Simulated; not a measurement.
## Lattice dynamics of BaTiO3 (P4mm)

How does BaTiO3 (P4mm) vibrate, and is this structure a minimum?

Program: an electronic-structure code. Level of theory: DFT LDA, scalar-relativistic, plane waves, PAW. Results are calculated unless marked as measured.

**What experiment says.**

For BaTiO3, tetragonal perovskite (undoped calcined powder, 300 K), “Bandgap Narrowing of BaTiO3-Based Ferroelectric Oxides through Cobalt Doping for Photovoltaic Applications” (2023, pmc:10745005) gives, by powder XRD, Rietveld refinement: lattice constant a (a = b, x = 0) 3.9943 ± 0.001 Å.

For BaTiO3, tetragonal perovskite (bulk crystal, 300 K), “Soft Modes and Local Structural Transitions in Pb-free Ba(Ti0.8Zr0.2)O3-x(Ba0.7Ca0.3)TiO3 (x = 0.5): Pressure- and Temperature-dependent Raman Studies” (2013, arxiv:1305.1373) gives, by Raman, 488 nm: Raman mode (narrow mode, interpreted as E (or coupled A1)) 512 cm⁻¹ [Lorentzian fit component of overlapping modes; tentative assignment; BTO sample not …].

The database entry behind the starting cell differs from later determinations by our own check (c/a about 0.6 % short), so it need not match the best structure at ambient conditions.

## Step 1: Set-up

It takes space group P4mm (No. 99, tetragonal). Conventional cell: a = 4.000 Å, b = 4.000 Å, c = 4.018 Å, α = 90.00°, β = 90.00°, γ = 90.00°. Nearest to Ba lie 12 O at 2.79 to 2.88 Å. Nearest to Ti lie 6 O at 1.89 to 2.13 Å. O has 2 Ti at 1.89 to 2.13 Å and 4 Ba at 2.83 Å nearest. O has 2 Ti at 2.00 Å and 4 Ba at 2.79 to 2.88 Å nearest. Farther neighbours and most contacts between anions are not listed.

Structure file:

```cif
data_structure
_symmetry_space_group_name_H-M 'P 1'
_symmetry_Int_Tables_number 1
_cell_length_a 3.9998
_cell_length_b 3.9998
_cell_length_c 4.0180
_cell_angle_alpha 90.000
_cell_angle_beta 90.000
_cell_angle_gamma 90.000
_cell_volume 64.28
loop_
_atom_site_label
_atom_site_type_symbol
_atom_site_fract_x
_atom_site_fract_y
_atom_site_fract_z
_atom_site_occupancy
Ba1 Ba 0.00000 0.00000 0.00000 1
Ti2 Ti 0.50000 0.50000 0.49000 1
O3 O 0.50000 0.50000 0.01900 1
O4 O 0.50000 0.00000 0.51700 1
O5 O 0.00000 0.50000 0.51700 1
```

## Step 2: Rough relaxation

A rough relaxation comes first, because large forces or stress need no tight tolerances yet.

input.yaml reads:

```yaml
crystal:
  lattice:
    - [3.9998, 0.0, 0.0]
    - [0.0, 3.9998, 0.0]
    - [0.0, 0.0, 4.018]
  atoms:
    - { symbol: Ba, position: [0.0, 0.0, 0.0] }
    - { symbol: Ti, position: [0.5, 0.5, 0.49] }
    - { symbol: O, position: [0.5, 0.5, 0.019] }
    - { symbol: O, position: [0.5, 0.0, 0.517] }
    - { symbol: O, position: [0.0, 0.5, 0.517] }
kpoints:
  mp_grid: { grid: [6, 6, 6] }
hamiltonian:
  xc: lda
scf:
  occupations: { method: gaussian, width: 0.1 }
output:
  forces: true
  stress: true
  eigenvalues: true
relax:
  adjacent_minimum: "off"
  f_tol: 0.05
  max_steps: 80
  cell: { stress_tol: 0.5 }
```

Launch:

```bash
> dft run input.yaml --threads 4 --pin off --max-ram 15360MiB --backend cpu --events-out ev --progress --plain --runs-dir out
```

Numbers of over 12 decimals in the logs are rounded to 6 here.

The log of the run:

```text
The last accepted step is kept in <dir> (removed where the run ends without a failure and the disk answers)
Engine: dft, aarch64-unknown-linux-gnu
Pseudopotentials: kind: paw
Pseudopotential: Ba, paw, valence charge 10, recommended cutoff 420 eV (normal), Ba.paw
Pseudopotential: Ti, paw, valence charge 12, recommended cutoff 420 eV (normal), Ti.paw
[...]
cell:  # Å, volume = 61.3847 Å³
    - [3.927440, 0, -1.3448774987658761e-17]
    - [0, 3.927440, 0]
    - [-1.3509969973601901e-17, 0, 3.979617]
  atoms:
    - { symbol: Ba, position: [1.7755517940288926e-19, 0, 0.000909732] }
    - { symbol: Ti, position: [0.5, 0.5, 0.488200] }
    - { symbol: O, position: [0.5, 0.5, 0.022954] }
    - { symbol: O, position: [0.5, 0, 0.515468] }
    - { symbol: O, position: [-2.9891318365781215e-19, 0.5, 0.515468] }
[key lines of the parts left out:]
SCF converged after 6 iterations
Free energy (F): -9904.501878 eV
Fermi energy:    11.539629 eV
P = ⅓ Tr σ = -0.2736 GPa (-2.736 kbar)
```

Elapsed: 20 s, on 4 threads of Arm Neoverse V2, shared host; peak memory 0.44 GiB; 75 s of CPU time.

Step by step:

```
step  energy less that of the first step (eV)  largest force component (eV/Å)  pressure (GPa)  volume (Å³)
   1                                   0.0000                          0.4298           -8.61        64.28
   2                                  -0.1003                          0.0938            1.13        60.91
   3                                  -0.1000                          0.0908           -0.05        61.31
   4                                  -0.1004                          0.0455           -0.13        61.33
   5                                  -0.1007                          0.0394           -0.01        61.29
   6                                  -0.1008                          0.0414            0.07        61.29
   7                                  -0.1009                          0.0374            0.10        61.30
   8                                  -0.1008                          0.0178            0.11        61.34
   9                                  -0.1007                          0.0098            0.03        61.38
 10*                                  -0.0897                          0.0097           -0.27        61.38
```

Relaxation steps marked * repeat the geometry before them on a plane-wave basis chosen anew for their cell, so energy and pressure can jump there.

The run keeps the 8 symmetry operations that it works with, so distortions that break them were not tested.

```
conventional cell, symmetrised  before  after  change
                         a (Å)   4.000  3.927  -1.8 %
                         b (Å)   4.000  3.927  -1.8 %
                         c (Å)   4.018  3.980  -1.0 %
              volume (Å³/atom)   12.86  12.28  -4.5 %
```

The atoms that moved most (Å, as changes of fractional coordinates times the final cell):

```
atom     dx     dy      dz  length
  O3  0.000  0.000   0.016   0.016
 Ti2  0.000  0.000  -0.007   0.007
  O4  0.000  0.000  -0.006   0.006
  O5  0.000  0.000  -0.006   0.006
```

Numbers from this step:

- pressure: -0.2736 GPa
- gap on the k-mesh: 1.846 eV
- volume per atom: 12.28 Å³
- direct gap on mesh: 2.105 eV

In this step the volume went from 12.86 to 12.28 Å³/atom.

## Step 3: Relaxation

The cell and atoms are relaxed, since residual forces and stress would shift the frequencies.

input.yaml reads:

```yaml
crystal:
  lattice:
    - [3.9274399271, 0.0, 0.0]
    - [0.0, 3.9274399271, 0.0]
    - [0.0, 0.0, 3.9796171453]
  atoms:
    - { symbol: Ba, position: [0.0, 0.0, 0.0009097319] }
    - { symbol: Ti, position: [0.5, 0.5, 0.4881997867] }
    - { symbol: O, position: [0.5, 0.5, 0.0229535388] }
    - { symbol: O, position: [0.5, 0.0, 0.5154684713] }
    - { symbol: O, position: [0.0, 0.5, 0.5154684713] }
kpoints:
  mp_grid: { grid: [6, 6, 6] }
hamiltonian:
  xc: lda
scf:
  occupations: { method: gaussian, width: 0.02 }
output:
  forces: true
  stress: true
  eigenvalues: true
  write_density: true
  write_potential: true
  elf: true
  volumetric_format: npy
relax:
  adjacent_minimum: "off"
  f_tol: 0.005
  max_steps: 80
  cell: { stress_tol: 0.05 }
```

The log of the run:

```text
[...]
Crystal: 5 atoms, lattice volume = 61.385 Å³
Basis set: ecut = 420 eV, 1221 PW (Γ)
Bands: 25, of which v1, the nominal top of the filled ones, is band 20 counted from 1 (19 counted from 0)
Symmetry: 8 space group operations
[...]
k-points: 40 of 216 (time reversal used)
[...]
SCF iter   1: F=—  HF=-9904.544679 eV  |F-HF|=—  |Δ(HF+E_count)|=         —  Δρ=1.87e-2  dr2=2.07e-1  ethr=1.77e-3  ⟨swp⟩=6.6  Hψ=5101  notcnv=0
[...]
SCF iter   6: F=-9904.501878 eV  HF=-9904.501878 eV  |F-HF|=2.04e-8  |Δ(HF+E_count)|=   2.01e-7  Δρ=8.48e-6  dr2=3.36e-8  ethr=2.50e-10  ⟨swp⟩=13.5  Hψ=8516  notcnv=0
SCF 1 converged in 6 iterations: F = -9904.501878 eV  dr2 = 3.36e-8
  Residual-converged pass: ⟨swp⟩=1.0  Hψ=1160  notcnv=0  max |occ|·‖R‖ = 7.1e-9 eV (tolerance 1.0e-8 eV)  dr2=3.36e-8  dr2_onsite=2.21e-9  max |Δocc| = 0.0e0
[...]
relax step   1: F+E_penalty+E_count = -9904.50187825 eV  Δ(F+E_penalty+E_count) = +0.000e0 eV  max|allowed force component| = 9.665e-3 eV/Å  Δτ_max = 0.0000 Å  P = -0.274 GPa  Ω = 61.385 Å³  (6 SCF iters, dr2 threshold 1.00e-7 eV, accepted)
Crystal: 5 atoms, lattice volume = 61.282 Å³
Basis set: ecut = 420 eV, 1213 PW (Γ)
[...]
SCF iter   6: F=-9904.502470 eV  HF=-9904.502470 eV  |F-HF|=2.55e-11  |Δ(HF+E_count)|=  8.55e-11  Δρ=2.49e-7  dr2=3.40e-11  ethr=1.00e-12  ⟨swp⟩=5.5  Hψ=5403  notcnv=0
SCF 2 converged in 6 iterations: F = -9904.502470 eV  dr2 = 3.40e-11
relax step   2: F+E_penalty+E_count = -9904.50247039 eV  Δ(F+E_penalty+E_count) = -5.921e-4 eV  max|allowed force component| = 1.162e-2 eV/Å  Δτ_max = 0.0013 Å  P = +0.041 GPa  Ω = 61.282 Å³  energy of the carried Pulay correction = +5.023e-4 eV  (6 SCF iters, dr2 threshold 2.28e-7 eV, accepted)
Crystal: 5 atoms, lattice volume = 61.292 Å³
[...]
SCF iter   6: F=-9904.502419 eV  HF=-9904.502419 eV  |F-HF|=1.09e-11  |Δ(HF+E_count)|=  5.46e-12  Δρ=1.49e-7  dr2=1.05e-11  ethr=1.00e-12  ⟨swp⟩=5.1  Hψ=5272  notcnv=0
SCF 3 converged in 6 iterations: F = -9904.502419 eV  dr2 = 1.05e-11
relax step   3: F+E_penalty+E_count = -9904.50241935 eV  Δ(F+E_penalty+E_count) = +5.104e-5 eV  max|allowed force component| = 8.109e-3 eV/Å  Δτ_max = 0.0011 Å  P = +0.010 GPa  Ω = 61.292 Å³  energy of the carried Pulay correction = +4.509e-4 eV  (6 SCF iters, accepted)
[...]
relax step   4: F+E_penalty+E_count = -9904.50241301 eV  Δ(F+E_penalty+E_count) = +6.335e-6 eV  max|allowed force component| = 7.061e-3 eV/Å  Δτ_max = 0.0007 Å  P = -0.001 GPa  Ω = 61.295 Å³  energy of the carried Pulay correction = +4.404e-4 eV  (6 SCF iters, accepted)
[...]
relax step   5: F+E_penalty+E_count = -9904.50246144 eV  Δ(F+E_penalty+E_count) = -4.843e-5 eV  max|allowed force component| = 1.756e-2 eV/Å  Δτ_max = 0.0026 Å  P = -0.050 GPa  Ω = 61.282 Å³  energy of the carried Pulay correction = +5.003e-4 eV  (6 SCF iters, dr2 threshold 3.12e-9 eV, rejected (line search))
[...]
relax step   6: F+E_penalty+E_count = -9904.50248051 eV  Δ(F+E_penalty+E_count) = -6.750e-5 eV  max|allowed force component| = 2.114e-3 eV/Å  Δτ_max = 0.0013 Å  P = -0.006 GPa  Ω = 61.283 Å³  energy of the carried Pulay correction = +4.982e-4 eV  (7 SCF iters, accepted)
[...]
SCF iter   8: F=-9904.502001 eV  HF=-9904.502001 eV  |F-HF|=3.64e-12  |Δ(HF+E_count)|=  3.64e-12  Δρ=1.67e-10  dr2=8.15e-18  ethr=1.00e-12  ⟨swp⟩=3.6  Hψ=2960  notcnv=0
SCF 7 converged in 8 iterations: F = -9904.502001 eV  dr2 = 8.15e-18
relax step   7: F+E_penalty+E_count = -9904.50200092 eV  Δ(F+E_penalty+E_count) = +4.796e-4 eV  max|allowed force component| = 2.102e-3 eV/Å  Δτ_max = 0.0000 Å  P = -0.020 GPa  Ω = 61.283 Å³  stress off target by 3.27e-2 GPa  SCF on the basis re-selected at this cell (its energy is not comparable with the rows above)  (8 SCF iters)
[...]
SCF converged after 8 iterations
Free energy (F): -9904.502001 eV
[...]
Internal energy: -9904.502001 eV  (E = F + TS)
E sigma→0 (E₀):  -9904.502001 eV
Fermi energy:    11.561391 eV
[...]
--- Forces (eV/Å), atoms counted from 1 ---
  atom   1  Ba     0.00000000    -0.00000000     0.00021043
  atom   2  Ti     0.00000000    -0.00000000    -0.00009995
  atom   3  O     -0.00000000    -0.00000000     0.00209612
  atom   4  O      0.00000000     0.00000000    -0.00111717
  atom   5  O     -0.00000000    -0.00000000    -0.00111717
  max |Σ_I F_I| component: 2.77e-5 eV/Å
--- Stress (GPa, compression-positive) ---
       -0.013187      -0.000000      -0.000000
       -0.000000      -0.013187      -0.000000
       -0.000000      -0.000000      -0.032697
  P = ⅓ Tr σ = -0.0197 GPa (-0.197 kbar)
--- Band table (eV; the first three rows and the last of 40) ---
  k-point 0: bands = [... 16 lower, 9.3464, 10.3673, 10.3864, 10.3864, 12.4857, 12.7426, 12.7426, 15.0768, ... 1 higher]
  k-point 1: bands = [... 16 lower, 9.1139, 9.7929, 10.2703, 10.2703, 12.5200, 13.2066, 13.2066, 15.0787, ... 1 higher]
  k-point 2: bands = [... 16 lower, 8.7134, 8.9646, 10.0585, 10.0585, 12.5909, 14.0261, 14.0261, 15.0812, ... 1 higher]
  k-point 39: bands = [... 16 lower, 8.2757, 10.5040, 10.5040, 10.6371, 15.1213, 15.1213, 15.1501, 17.4525, ... 1 higher]
--- Relaxed structure (6 steps of the walk, 5 accepted, 1 SCFs on fresh bases) ---
[...]
cell:  # Å, volume = 61.2828 Å³
    - [3.926109, 0, 0]
    - [0, 3.926109, 0.0]
    - [0, 0.0, 3.975702]
  atoms:
    - { symbol: Ba, position: [0, 0, 0.000956075] }
    - { symbol: Ti, position: [0.5, 0.5, 0.488479] }
    - { symbol: O, position: [0.5, 0.5, 0.022395] }
    - { symbol: O, position: [0.5, 0, 0.515585] }
    - { symbol: O, position: [0, 0.5, 0.515585] }
```

Elapsed: 15 s, on 4 threads; peak memory 0.45 GiB; 56 s of CPU time.

Little changed from the start: no atom moved by 0.005 Å and no cell edge by 0.1 %.

This step gave:

- pressure: -0.01969 GPa
- gap on the k-mesh: 1.849 eV
- volume per atom: 12.26 Å³
- direct gap on mesh: 2.099 eV

Electrostatic potential energy in the ac plane at fractional y = 0.500, with atoms of Ti and O within 0.2 Å of it. With pseudopotentials it is smooth inside the atoms' cores, unlike the true potential.

Values in eV, 14 rows by 14 columns, each cell a mean:
```
 14  15  15  15  13  -7 -24 -31 -22   1  15  15  15  14
 15  15  15  15  14   8  -4  -9  -1  12  15  15  15  15
 15  15  15  15  13  11   9   8  10  12  14  15  15  15
 11  13  14  13  10   5   0  -2   1   7  11  14  14  13
-13  -5   9  11   4  -9 -16 -18 -15  -4   7  11   6  -8
-34 -27  -5   7  -5 -20 -26 -27 -25 -16  -1   7 -13 -29
-39 -32 -11   4 -10 -24 -28 -30 -28 -20  -5   3 -19 -35
-32 -23  -2   6  -8 -23 -28 -29 -27 -19  -4   7 -10 -26
-10  -2  10   9  -2 -17 -24 -25 -23 -13   2  10   7  -5
 13  14  14  12   7  -3 -10 -13  -9   1   9  13  14  14
 15  15  15  14  12   8   2  -1   4  10  13  14  15  15
 15  15  15  15  13   3 -13 -18 -10   8  14  15  15  15
 14  15  15  15  11 -13 -30 -36 -28  -4  14  15  15  15
 14  14  15  15  10 -17 -35 -39 -32  -8  13  15  15  14
```
Columns run along a (3.9 Å; values clipped at the 3rd and 97th percentile), rows up along c (4.0 Å). Atoms in or near the plane, at fractional coordinates: Ti at (0.50, 0.49), O at (0.50, 0.02), O at (0.00, 0.52).

ELF in the ac plane at fractional y = 0.500, with atoms of Ti and O within 0.2 Å of it. It is the smooth field of the valence electrons, not physical close to the nuclei.

Ten even steps from '0' (0.01) to '9' (0.82), each cell a mean:
```
00038998997200
00015999984100
43112455531124
88520122100368
99841367521599
68952665752698
37944730463696
79943742562698
99832566741499
87411234310257
32113455542113
00026999985100
00148976897300
00159963798300
```
Columns run along a (3.9 Å), rows up along c (4.0 Å). Atoms in or near the plane, at fractional coordinates: Ti at (0.50, 0.49), O at (0.50, 0.02), O at (0.00, 0.52).

Valence density in the ac plane at fractional y = 0.500, with atoms of Ti and O within 0.2 Å of it. It is the smooth field of the valence electrons, not physical close to the nuclei.

Ten even steps from '0' (0.0 e/Å³) to '9' (9.6 e/Å³), each cell a mean:
```
00000145310000
00000012100000
00000000000000
00000000000000
21000022100011
64100367520024
75201589830136
53101489730024
21000245410001
00000011100000
00000001000000
00000122200000
00000256410000
00000267510000
```
Columns run along a (3.9 Å), rows up along c (4.0 Å). Atoms in or near the plane, at fractional coordinates: Ti at (0.50, 0.49), O at (0.50, 0.02), O at (0.00, 0.52).

In this step the volume went from 12.28 to 12.26 Å³/atom.

## Step 4: Relaxing to small forces for the phonons

Phonons need a cell at rest on their own settings, so the relaxation is repeated with tight tolerances on forces and stress, using the mesh and the filling of the phonon run that follows.

input.yaml reads:

```yaml
crystal:
  lattice:
    - [3.9261091522, 0.0, 0.0]
    - [0.0, 3.9261091522, 0.0]
    - [0.0, 0.0, 3.9757021737]
  atoms:
    - { symbol: Ba, position: [0.0, 0.0, 0.0009560749] }
    - { symbol: Ti, position: [0.5, 0.5, 0.4884789036] }
    - { symbol: O, position: [0.5, 0.5, 0.0223950773] }
    - { symbol: O, position: [0.5, 0.0, 0.5155849721] }
    - { symbol: O, position: [0.0, 0.5, 0.5155849721] }
kpoints:
  mp_grid: { grid: [6, 6, 6] }
hamiltonian:
  xc: lda
scf:
  occupations: { method: fixed }
output:
  forces: true
  stress: true
  eigenvalues: true
relax:
  adjacent_minimum: "off"
  f_tol: 0.001
  max_steps: 60
  cell: { stress_tol: 0.01 }
```

The log of the run:

```text
[...]
Crystal: 5 atoms, lattice volume = 61.283 Å³
Basis set: ecut = 420 eV, 1213 PW (Γ)
Bands: 25, of which v1, the nominal top of the filled ones, is band 20 counted from 1 (19 counted from 0)
Symmetry: 8 space group operations
[...]
k-points: 40 of 216 (time reversal used)
[...]
cell:  # Å, volume = 61.2740 Å³
    - [3.926217, 0, -1.4256197249486225e-19]
    - [0, 3.926217, 0]
    - [-1.4436275762154635e-19, 0, 3.974912]
  atoms:
    - { symbol: Ba, position: [0, 0, 0.00102181] }
    - { symbol: Ti, position: [0.5, 0.5, 0.488592] }
    - { symbol: O, position: [0.5, 0.5, 0.022352] }
    - { symbol: O, position: [0.5, 0, 0.515517] }
    - { symbol: O, position: [0, 0.5, 0.515517] }
[key lines of the parts left out:]
SCF converged after 5 iterations
Free energy (F): -9904.502026 eV
Fermi energy:    10.638518 eV
P = ⅓ Tr σ = -0.0023 GPa (-0.023 kbar)
```

Wall time 12 s (4 threads); peak memory 0.43 GiB; 44 s of CPU time.

Little changed from the start: no atom moved by 0.005 Å and no cell edge by 0.1 %.

This step gave:

* pressure: -0.002269 GPa
* volume per atom: 12.25 Å³
* direct gap on mesh: 2.097 eV

The largest force component left is 0.78 meV/Å and the pressure is -0.002 GPa, within the tolerances set. The cell now holds 12.25 Å³/atom.

[end of part 1 of 2]

[Logs are printed without paths, hosts, clocks, repeated set-up lines and the standing remarks that a program may print on its own settings, such as how far it seeks lower states.]

[Hosts, paths, dates, database ids (printed as entryN), source tags and the programs' standing remarks are cut or masked in the printed files.]
